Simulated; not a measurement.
# Bands by layer and vacuum level of the (111) face of CsCl-type TiAl (slab Ti9Al8), part 2 of 2

Aim: the bands that angle-resolved photoemission would see on the (111) face of CsCl-type TiAl (slab Ti9Al8), and the vacuum level.

DFT, PBEsol, plane-wave PAW, default files, scalar-relativistic (the session's first sound run).

So far, work function, upper face (eV): step 2 (relaxing the atoms) 3.25.

## (3) Bands by layer (continued)

Shapes are the site's partial DOS without matrix elements, which overweights lines from ligand s bands. Emission peaks, by row:

```
                line  energy (eV)  height (%)
          Ti L-alpha        -4.85       12.98
          Ti L-alpha        -0.45         100
           Al K-beta         -2.2         100
Al K-beta, E along x        -2.25       98.19
Al K-beta, E along y        -2.25       98.19
Al K-beta, E along z         -2.1         104
             Al L2,3        -5.15         100
             Al L2,3        -2.75       26.39
```

The spectra weight each projected shell by its atomic cross section (Dirac–Hartree–Slater) and angular factor, for unpolarised light with the analyser at 45° from the beam. Broadening, on top of any smearing of the DOS itself: a Gaussian of 0.2 eV and a Lorentzian of 0.05 eV plus 0.08 times the binding energy (full widths), Fermi edge at 77 K. Each atom is damped by exp[−depth/(λ cos θ)], θ = 60° from the normal, λ from the universal curve. Curves are cut 10 eV under the photon energy, above any shell that the free atom's threshold puts out of reach, or at the lower edge of the window: 10.9 eV at 21.2 eV, 10.9 eV at 60 eV, 10.9 eV at 1486.7 eV, 10.9 eV at 8047.8 eV and 10.9 eV at 9251.7 eV. A star in tables and legends marks shells that hold the states left over by the projection (1.4 % of the filled ones), a stand-in for orbitals that the files don't project on. Dipole terms alone, which is rough above 3 keV; no background, satellites or final-state effects.

Share of each shell in the spectrum's area (%), by photon energy:

```csv
shell,21.2 eV,60 eV,1486.7 eV,8047.8 eV,9251.7 eV
Ti 4s,0.5,0.6,16.0,40.0,41.4
Ti 3d,96.7,94.8,38.9,4.2,3.4
Al 3s,1.2,1.6,33.8,51.6,51.4
Al 3p,1.6,2.9,10.0,3.4,3.0
```

Regions along c: top from 18.9 to 24.9 Å, middle from 11.8 to 15.9 Å.

States with weight above 0.08 nearest the zero at K of the zone, within the window kept, -7.8 to 1.0 eV (levels that the program groups as degenerate share a row):

```csv
E (eV),"weight, total","weight, top","weight, middle"
-0.42,1.00,0.43,0.01
-0.41,1.00,0.44,0.00
-0.25,1.00,0.03,0.26
-0.22,1.00,0.02,0.35
-0.18,2.00,0.03,1.53
-0.05,2.00,0.84,0.05
0.07,2.00,0.50,0.05
0.53,1.00,0.15,0.07
0.54,2.00,0.06,0.91
0.55,1.00,0.07,0.46
```

States with weight above 0.08 nearest the zero at Γ of the zone, within the window kept, -7.8 to 1.0 eV (levels that the program groups as degenerate share a row):

```
E (eV)  weight, total  weight, top  weight, middle
 -0.69           2.00         0.92            0.01
 -0.69           2.00         0.92            0.01
 -0.18           1.00         0.27            0.22
 -0.12           1.00         0.24            0.21
  0.03           1.00         0.22            0.29
  0.28           1.00         0.21            0.33
  0.57           2.00         0.20            0.64
  0.63           1.00         0.12            0.19
  0.71           2.00         0.24            0.73
  0.89           2.00         0.31            0.37
```

The largest force component on a free atom is 0.005 eV/Å, so the atoms are at rest for these settings too. At the Fermi level the DOS is 21.00 states/eV a cell, and on the broadened curves Ti 3d holds 83 % of the total there.

## (4) With r²SCAN

This step: DFT, r2SCAN, plane-wave PAW, default files, scalar-relativistic.

The run is repeated with r²SCAN on the same cell, to see how much the levels hang on the functional.

Contents of input.yaml:

```yaml
crystal:
  lattice:
    - [4.4958754245, 0.0, 0.0]
    - [2.2479377122, 3.8935423298, 0.0]
    - [0.0, 0.0, 27.6834676494]
  atoms:
    - { symbol: Ti, position: [0.0, 0.0, 0.7553595876] }
    - { symbol: Al, position: [0.3333333333, 0.3333333333, 0.7355387746] }
    - { symbol: Ti, position: [0.6666666667, 0.6666666667, 0.7009796557] }
    - { symbol: Al, position: [0.0, 0.0, 0.6622942999] }
    - { symbol: Ti, position: [0.3333333333, 0.3333333333, 0.6313311518] }
    - { symbol: Al, position: [0.6666666667, 0.6666666667, 0.599451059] }
    - { symbol: Ti, position: [0.0, 0.0, 0.566300706] }
    - { symbol: Al, position: [0.3333333333, 0.3333333333, 0.533150353] }
    - { symbol: Ti, position: [0.6666666667, 0.6666666667, 0.5] }
    - { symbol: Al, position: [0.0, 0.0, 0.466849647] }
    - { symbol: Ti, position: [0.3333333333, 0.3333333333, 0.433699294] }
    - { symbol: Al, position: [0.6666666667, 0.6666666667, 0.400548941] }
    - { symbol: Ti, position: [0.0, 0.0, 0.3686688482] }
    - { symbol: Al, position: [0.3333333333, 0.3333333333, 0.3377057001] }
    - { symbol: Ti, position: [0.6666666667, 0.6666666667, 0.2990203443] }
    - { symbol: Al, position: [0.0, 0.0, 0.2644612254] }
    - { symbol: Ti, position: [0.3333333333, 0.3333333333, 0.2446404124] }
kpoints:
  mp_grid: { grid: [12, 12, 1] }
scf:
  occupations: { method: fermi_dirac, width: 0.05 }
  n_extra_bands: 17
hamiltonian:
  xc: r2scan
  pseudopotentials: { kind: paw }
output:
  forces: true
  write_potential: true
  volumetric_format: []
  eigenstates:
    kpoints:
      - [-0.33333333, 0.33333333, 0.0]
      - [-0.375, 0.3125, 0.0]
      - [-0.41666667, 0.29166667, 0.0]
      - [-0.45833333, 0.27083333, 0.0]
      - [0.5, 0.25, 0.0]
      - [0.45833333, 0.22916667, 0.0]
      # [... 30 more points ...]
      - [-0.375, 0.25, 0.0]
      - [-0.35416667, 0.29166667, 0.0]
    e_range: [-8.0, 4.0]
    unfold:
      supercell_matrix: [[1, 0, 0], [0, 1, 0], [0, 0, 1]]
      layers:
        axis: 3
        edges: [0.10015, 0.318363, 0.426276, 0.573724, 0.681635, 0.899848]
```

On the command line:

```bash
dft run input.yaml --threads 4 --pin off --max-ram 14336MiB --backend cpu --events-out ev --progress --plain --runs-dir out
```

Run time: 85 s. Hardware: 4 threads of Arm Neoverse V2, shared host; peak memory 2.7 GiB; 5.6 min of CPU time.

Numbers from this step:

```yaml
free_energy: -26863.4034 eV
energy_at_zero_smearing: -26863.3308 eV
smearing_term_ts: 0.1453 eV
fermi_energy: 5.202 eV
work_function_upper_face: 3.108 eV
work_function_lower_face: 3.108 eV
```

A(k,E), total over k along the path and E. Zero: Fermi level.

Ten even steps from '_' (0.2 eV⁻¹) to '@' (15.4 eV⁻¹), each cell a mean:
```
********##########**************##%%%%##**++==========++****
@@@@@@%%##%%%%##**++****##****++++##%%@@%%%%%%%%%%%%@@@@@@@@
::--==++**++====++****==----++****++++++**%%@@@@@@%%**==::::
%%####**++======--::::------::::::------====++++++++**####%%
****##**++==----::::............::--==================******
++==----------------============----======------==++====++++
----==--------------::::....::::::::::::----====----==------
::::::--==--::::--==**######**++==----::----====------::::::
........::--==----------------======++++====----==--::::....
..::::::::----==++++==------==++++++============--::........
..........::--========++++++====------::::::....::::::::....
::::::::--::::::..__..................__________..::::..::::
..::::....::::____..__________......____..__________..::....
--::::::::..__..........................____........__..::--
__..________::..__________________..........__________......
______..::::........____________........::::::::::::..______
::::::::::..__________________________............::::::::::
..::----..__....__________________..................::::::..
==--::____..________............________..............::--==
::..__..______..____________________..____....::::::::::::::
____..____..______....______......__________..::::::::..____
____________________________________..____....______________
```
Columns: k along the path (Å⁻¹) from 0 to 2.20; rows upwards: E (eV) from -7.7 to 1.29.

Peaks of A(k,E) at the labelled points: for each region the eleven nearest the zero at most, each over 6 % of that point's highest, and the highest may be left out; weight and spread sum the levels within three half widths or 0.3 eV, so near peaks share levels. Peaks of the spectral function, the first 40 of 93 rows:

```
point  weight on  E (eV)  A (1/eV)  weight near the peak  rms spread of levels (eV)
    K      total   -1.68     6.198                     3                      0.078
    K      total   -1.54     9.414                     3                      0.078
    K      total   -1.14     6.273                     3                        0.1
    K      total   -0.92     11.24                     5                       0.13
    K      total    -0.8      11.3                     4                      0.071
    K      total    -0.3     17.88                     8                      0.119
    K      total   -0.08     13.38                     8                      0.148
    K      total    0.02     12.09                     6                      0.125
    K      total    0.66     18.59                     7                      0.108
    K      total    0.92     17.47                    11                      0.183
    K      total    1.16     12.25                     7                      0.133
    K        top   -2.92     1.005                 0.223                          0
    K        top   -2.36     1.876                 0.452                          0
    K        top   -1.68       1.2                  0.54                       0.08
    K        top   -1.54     1.638                  0.54                       0.08
    K        top   -0.92     2.811                 1.121                      0.111
    K        top    -0.8     2.602                  0.99                      0.071
    K        top    -0.4     3.872                 0.938                      0.038
    K        top   -0.08     4.185                 1.457                      0.099
    K        top    0.68     2.001                 1.253                      0.124
    K        top    0.96     4.699                 1.994                      0.147
    K        top    1.14     2.437                 1.606                      0.097
    K     middle   -3.38     1.424                 0.318                          0
    K     middle   -2.92     1.324                 0.296                          0
    K     middle   -2.36     2.274                 0.545                          0
    K     middle   -1.68     1.853                 0.887                      0.078
    K     middle   -1.54     2.723                 0.887                      0.078
    K     middle   -1.14      2.22                 0.685                        0.1
    K     middle    -0.8     2.391                 0.683                      0.068
    K     middle   -0.26      7.69                 2.208                      0.052
    K     middle    0.66     6.148                 2.387                      0.109
    K     middle    0.88     4.486                 3.128                      0.197
    K     middle     1.2     4.744                  2.21                       0.15
    Γ      total   -2.42      9.14                     2                          0
    Γ      total      -2     9.951                     4                      0.138
    Γ      total   -1.66     21.11                     6                      0.037
    Γ      total    -0.8     16.46                     4                          0
    Γ      total   -0.08     8.837                     3                      0.096
    Γ      total    0.12     6.353                     4                      0.172
    Γ      total    0.34     6.165                     4                      0.216
```

The planar mean, electrostatic potential oscillates, so the rows of the table below give means over windows of 1.79 Å about each position, cut where the curve ends. Its maxima inside the range that stand out by 2 % of the span (Å: eV): 7.6: -6.49, 9.2: -4.35, 11.2: -5.07, 12.9: -4.89, 14.7: -4.89, 16.5: -5.07, 18.5: -4.35, 20.1: -6.49. Its minima: 7.0: -7.25, 7.9: -6.71, 10.1: -7.40, 11.8: -7.04, 14.1: -7.04, 15.9: -7.04, 17.6: -7.40, 19.7: -6.71, 20.6: -7.25.

From the Fermi level. Table of planar mean, electrostatic potential by z; means over each step:

z (Å), planar mean, electrostatic potential (eV) and a bar from the least value:
```
     0.90       3.11 ##############################
     2.69       3.10 ##############################
     4.47       2.91 #############################
     6.27      -2.73 ############
     8.05      -6.28 #
     9.84      -6.27 #
    11.63      -6.36 
    13.43      -6.29 #
    15.21      -6.29 #
    17.00      -6.51 
    18.79      -5.60 ###
    20.59      -6.14 #
    22.38       1.79 ##########################
    24.16       3.09 ##############################
    25.96       3.11 ##############################
```

Levels are drawn here with a half width of 0.08 eV, so heights of A(k,E) don't compare between steps with other widths.

Side by side:

```csv
quantity,this run,base run,difference
"work function, upper face (eV)",3.1079,3.2542,-0.146
"work function, lower face (eV)",3.1079,3.2542,-0.146
```

The two runs differ clearly in the work function, upper face: 3.11 eV against 3.25 eV.

## (5) Results

```
work function                                                                 : 3.25 eV
Ti 3d centre of the filled part above −10 eV, from the plotted curve, middle  : -1.81 eV
Ti 3d centre of the filled part above −10 eV, from the plotted curve, layer 1 : -1.23 eV
Ti 3d centre of the filled part above −10 eV, from the plotted curve, layer 3 : -1.50 eV
```

In words: The Fermi level of the (111) face of CsCl-type TiAl (slab Ti9Al8) lies 3.25 eV below the vacuum. Only the strongest levels a point were stored, too few to count surface states. At 21.2 eV the valence spectrum has its highest listed peak within 10.5 eV at 0.4 eV (Ti 3d). At 1486.7 eV the valence spectrum has its highest listed peaks within 10.5 eV at 0.2 eV (Ti 3d), 0.4 eV (Ti 3d), 1.6 eV (Ti 3d), 2.0 eV (Ti 3d) and 5.0 eV (Al 3s). The shell named is the one with most of the intensity, cross sections included, not always the one with most states there. In the main run, from 1486.7 eV towards hard X-rays the Ti 4s share grows by 25 points, as its cross section falls more slowly with photon energy than those of the shells it gains on. With r²SCAN, the work function moves from 3.25 to 3.11 eV. The structure comes from a computed Materials Project entry, not from a measurement.

[Logs are printed without paths, hosts, clocks, repeated set-up lines and the standing remarks that a program may print on its own settings, such as how far it seeks lower states.]

[Hosts, paths, dates, database ids (printed as entryN), source tags and the programs' standing remarks are cut or masked in the printed files.]

[Maps of the electrostatic potential energy from the program leave out the sawtooth potential of an applied field or a dipole correction, so their vacuum need not be flat; work functions include it.]
